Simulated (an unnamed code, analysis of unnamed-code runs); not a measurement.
# Charge state −1 of Be_B in BP (F-43m), part 3 of 3

Wanted: the geometry of Be_B at charge −1 in BP (F-43m), and the states that it brings. We take a cell of 64 host atoms with 1 B taken out and 1 Be put in.

unnamed code; plane-wave PAW DFT, r2SCAN; relaxation and single points of a defect supercell at fixed charge in a uniform background.

So far. Step 3 (Single point): Under r2SCAN at the first k-point of a 2×2×2 shifted mesh, the highest filled state is spread over 44 of 64 atoms, and the lowest empty one, 2.19 eV above it, is spread over 61 of 64 atoms.

### 4. One more run at this charge

Level of this step: plane-wave PAW DFT, r2SCAN; relaxation of a defect supercell at fixed charge, one choice changed (unnamed code).

The first relaxation is repeated from undisplaced atoms, with a change in its input.

Contents of qm1.try0/input.yaml:

```yaml
crystal:
  lattice:
    - [9.07280782, 0.0, 0.0]
    - [0.0, 0.0, -9.07280782]
    - [0.0, 9.07280782, 0.0]
  atoms:
    - { symbol: B, position: [0.0, 0.0, 0.0] }
    - { symbol: B, position: [0.0, 0.25, 0.25] }
[... 5 atom lines left out ...]
    - { symbol: P, position: [0.375, 0.375, 0.375] }
[... 3 atom lines left out ...]
    - { symbol: B, position: [0.25, 0.25, 0.5] }
[... 6 atom lines left out ...]
    - { symbol: B, position: [0.25, 0.5, 0.25] }
[... 11 atom lines left out ...]
    - { symbol: P, position: [0.375, 0.625, 0.625] }
[... 2 atom lines left out ...]
    - { symbol: B, position: [0.5, 0.25, 0.25] }
[... 7 atom lines left out ...]
    - { symbol: B, position: [0.5, 0.25, 0.75] }
[... 3 atom lines left out ...]
    - { symbol: P, position: [0.625, 0.375, 0.625] }
[... 6 atom lines left out ...]
    - { symbol: P, position: [0.625, 0.625, 0.375] }
[... 3 atom lines left out ...]
    - { symbol: Be, position: [0.5, 0.5, 0.5] }
    - { symbol: B, position: [0.5, 0.75, 0.75] }
    - { symbol: B, position: [0.75, 0.5, 0.75] }
    - { symbol: B, position: [0.75, 0.75, 0.5] }
[... 3 atom lines left out ...]
    - { symbol: P, position: [0.875, 0.875, 0.875] }
  host:
    repeats: [2, 2, 2]
    atoms:
      - { symbol: B, position: [0.0, 0.0, 0.0] }
      - { symbol: B, position: [0.0, 0.5, 0.5] }
      # ... 6 more atoms of the perfect host
total_charge: -1
basis:
  ecutwfc: 500
  xc_grid: 2
hamiltonian:
  xc: r2scan
kpoints:
  mp_grid: { grid: [1, 1, 1] }
scf:
  occupations: { method: fermi_dirac, width: 0.01 }
  max_iter: 80
output:
  forces: true
  charged_corrections:
    epsilon: 9.3
    static_epsilon: 9.45
    defect_position: [0.5, 0.5, 0.5]
relax:
  f_tol: 0.01
  max_steps: 40
  escape_saddle: false
```

The run is started by

```
dft run input.yaml --threads 4 --pin off --max-ram 7536MiB --backend cpu --events-out ev --progress --plain --runs-dir out
```

Numbers of over 12 decimals in the logs are rounded to 6 here.

The log of the run:

```text
[...]
Crystal: 64 atoms, lattice volume = 746.836 Å³
Basis set: ecut = 500 eV, 18949 PW (Γ), exchange–correlation on 144×144×144 points (8 copies of the dense FFT grid, shifted against one another)
Bands: 192, of which v1, the nominal top of the filled ones, is band 128 counted from 1 (127 counted from 0)
Symmetry: 24 space group operations
[...]
k-points: 1
[...]
SCF iter   1: F=—  HF=-29251.659269 eV  |F-HF|=—  |Δ(HF+E_count)|=         —  Δρ=5.66e-3  dr2=1.60e-1  dr2_τ=4.53e0  ethr=1.77e-3  ⟨swp⟩=8.0  Hψ=1027  notcnv=0  defer=31
[...]
SCF iter   3: F=—  HF=-29252.975203 eV  |F-HF|=—  |Δ(HF+E_count)|=   9.94e-3  Δρ=5.30e-4  dr2=2.24e-3  dr2_τ=8.05e-4  ethr=2.43e-5  ⟨swp⟩=4.0  Hψ=251  notcnv=0  defer=14
automatic band count: iteration 3 solves 148 bands in place of 192: the levels show a gap, and the empty bands left out lie too high to hold charge; the band table lists the bands solved (type scf.n_extra_bands for more)
SCF iter   4: F=—  HF=-29252.975821 eV  |F-HF|=—  |Δ(HF+E_count)|=   6.18e-4  Δρ=2.30e-4  dr2=2.61e-4  dr2_τ=2.69e-5  ethr=8.76e-7  ⟨swp⟩=2.0  Hψ=230  notcnv=0  defer=14
[...]
SCF iter   6: F=-29252.975869 eV  HF=-29252.975869 eV  |F-HF|=1.29e-7  |Δ(HF+E_count)|=   3.76e-6  Δρ=1.02e-5  dr2=5.76e-7  dr2_τ=6.81e-8  ethr=9.77e-10  ⟨swp⟩=5.0  Hψ=539  notcnv=0
SCF 1 converged in 6 iterations: F = -29252.975869 eV  dr2 = 5.76e-7
[...]
relax step   1: F+E_penalty+E_count = -29252.97586875 eV  Δ(F+E_penalty+E_count) = +0.000e0 eV  max|allowed force component| = 8.231e-1 eV/Å  Δτ_max = 0.0000 Å  (6 SCF iters, dr2 threshold 2.50e-6 eV, accepted)
[...]
relax step   2: F+E_penalty+E_count = -29253.19216169 eV  Δ(F+E_penalty+E_count) = -2.163e-1 eV  max|allowed force component| = 3.214e-1 eV/Å  Δτ_max = 0.0476 Å  (4 SCF iters, dr2 threshold 4.23e-5 eV, accepted)
[...]
relax step   5: F+E_penalty+E_count = -29253.23611761 eV  Δ(F+E_penalty+E_count) = -1.652e-8 eV  max|allowed force component| = 7.163e-3 eV/Å  Δτ_max = 0.0000 Å  (2 SCF iters, accepted)
NSCF: frozen V_eff on 1 k-points
[...]
SCF 6 converged in 2 iterations: F = -29253.236118 eV  dr2 = 2.10e-8
[...]
SCF converged after 2 iterations
Free energy (F): -29253.236118 eV
[...]
Internal energy: -29253.236118 eV  (E = F + TS)
E sigma→0 (E₀):  -29253.236118 eV
Fermi energy:    10.057385 eV
[...]
--- Forces (eV/Å), atoms counted from 1 ---
  atom   1  B     -0.00000000     0.00000000     0.00000000
  atom   2  B      0.00004222    -0.00112991     0.00112991
  [... 5 atoms left out ...]
  atom   8  P     -0.00054977    -0.00054977     0.00054977
  [... 3 atoms left out ...]
  atom  12  B     -0.00054511     0.00195824     0.00054511
  [... 6 atoms left out ...]
  atom  19  B     -0.00054511    -0.00054511    -0.00195824
  [... 7 atoms left out ...]
  atom  27  B     -0.00054511     0.00054511     0.00195824
  [... 3 atoms left out ...]
  atom  31  P     -0.00054977     0.00054977    -0.00054977
  [... 10 atoms left out ...]
  atom  42  B     -0.00195824     0.00054511     0.00054511
  [... 1 atom left out ...]
  atom  44  B      0.00054511    -0.00195824     0.00054511
  [... 1 atom left out ...]
  atom  46  P      0.00054977     0.00054977     0.00054977
  [... 6 atoms left out ...]
  atom  53  P      0.00054977    -0.00054977    -0.00054977
  [... 3 atoms left out ...]
  atom  57  Be     0.00000000    -0.00000000    -0.00000000
[...]
max |Σ_I F_I| component: 4.34e-18 eV/Å
--- Charged-cell corrections in eV (Makov–Payne, q = -1.000 e, ε = 9.450) ---
[...]
E_corr1          = +0.238261  (monopole, q²α_M/2εL)
[...]
--- Band table (eV) ---
[...]
--- Relaxed structure (5 steps of the walk, 5 accepted, 0 SCFs on fresh bases) ---
  F+E_penalty+E_count = -29253.23611761 eV   max|allowed force component| = 7.163e-3 eV/Å
  atoms:
    - { symbol: B, position: [0, 0, 0] }
    - { symbol: B, position: [-0.000133, 0.250127, 0.250127] }
[...]
- { symbol: P, position: [0.370168, 0.370168, 0.370168] }
[...]
- { symbol: B, position: [0.248285, 0.248285, 0.498568] }
[...]
- { symbol: B, position: [0.248285, 0.498568, 0.248285] }
[...]
- { symbol: B, position: [0.248285, 0.501432, 0.751715] }
[...]
- { symbol: P, position: [0.370168, 0.629832, 0.629832] }
    [... 10 atoms left out ...]
    - { symbol: B, position: [0.501432, 0.248285, 0.751715] }
    [... 1 atom left out ...]
    - { symbol: B, position: [0.751715, 0.248285, 0.501432] }
    [... 1 atom left out ...]
    - { symbol: P, position: [0.629832, 0.370168, 0.629832] }
    [... 6 atoms left out ...]
    - { symbol: P, position: [0.629832, 0.629832, 0.370168] }
    [... 3 atoms left out ...]
    - { symbol: Be, position: [0.5, 0.5, 0.5] }
    [... 7 atoms left out ...]
```

Elapsed: 20 s, on 4 threads of Arm Neoverse V2, shared host; peak memory 1 GiB; 75 s of CPU time.

The change under test: symmetric start. Keys that steer the run, such as step limits, occupations and the start, can differ too, as the input shows.

Step by step:

```
step  energy less that of the first step (eV)  largest force component (eV/Å)
   1                                   0.0000                          0.8231
   2                                  -0.2163                          0.3214
   3                                  -0.2582                          0.0682
   4                                  -0.2602                          0.0072
   5                                  -0.2602                          0.0072
```

Forces are held to the 24 operations that the run works with; a distortion that breaks them can't arise in this run.

The atoms that moved most (Å):

```
atom      dx      dy      dz  length
 P31  -0.044   0.044  -0.044   0.076
 P46   0.044   0.044   0.044   0.076
 P53   0.044  -0.044  -0.044   0.076
  P8  -0.044  -0.044   0.044   0.076
 B42   0.013   0.016   0.016   0.026
 B44   0.016   0.013   0.016   0.026
 B28  -0.016   0.013  -0.016   0.026
 B27  -0.016   0.016  -0.013   0.026
```

With the change (symmetric start) the relaxation ends 0.000 eV above the first, level with it.

From the caveats of place-levels on the r2SCAN run of this state at a 2×2×2 shifted mesh, each cut to its opening words:

- charge −1: how wide its charge is, is not read beside other atoms or cores, and a band state would take no correction
- charge −1: its alignment with the host at atomic sites is doubtful: the mean over the far sites moves by -0.0545 eV from their farther parts to their nearer, more than [...]

The relaxation ends 4.1 meV an atom lower, with a largest force component of 0.0072 eV/Å.

### 5. What came out

```json
{
  "charge": "−1",
  "total moment": "none, the run has no spin polarisation",
  "energy gained in the first finished relaxation of this state as set up": "2.03 eV, from the randomly displaced start",
  "largest displacement from the ideal sites": "0.08 Å",
  "neighbours of Be57": "P 2.04, P 2.04, P 2.04, P 2.04, B 3.23, B 3.23, B 3.23, B 3.23, B 3.23, B 3.23, B 3.23, B 3.23, B 3.23, B 3.23 Å",
  "move of Be57 off its site": "0.00 Å",
  "highest filled state at the first k-point": "spread over 44 of 64 atoms",
  "lowest empty state at the first k-point": "2.19 eV above it, spread over 61 of 64 atoms"
}
```

At charge −1 the cell relaxes by 2.03 eV from its start (a figure that depends in part on that start) in its first finished relaxation; after the last one (r2SCAN) atoms stand up to 0.08 Å from the ideal sites; at the first k-point the highest filled state is spread over 44 of 64 atoms and the lowest empty one lies 2.19 eV above it. place-levels (r2SCAN) holds charge −1 at 0 μB, and puts (0/−1) at -0.07 eV (with band filling) above the valence top, with a gap of 1.41 eV. The energy fell by 2.033 eV from the randomly displaced start; against the sites as typed, P31 ends farthest off, by 0.08 Å, once the mean shift is taken out. Against a neutral run at the same places, place-levels reads the difference in charge as wide (2.99 Å where it is widest against the cell, wide from 1.57 Å); the carrier so read can be that of either run. With the change (symmetric start) the relaxation ends 0.000 eV above the first, level with it. Limits: r2SCAN makes the gap too small and tends to spread out bound carriers.

[Logs are printed without paths, hosts, clocks, repeated set-up lines and the standing remarks that a program may print on its own settings, such as how far it seeks lower states.]

[Hosts, paths, dates, database ids (printed as entryN), source tags and the programs' standing remarks are cut or masked in the printed files.]

[A defect's name tells the site on which it was built; relaxed atoms can leave that site.]

[For some hosts the program warned that the k-mesh of the response run may be too coarse for force constants and the static dielectric constant; such warnings are not shown here.]
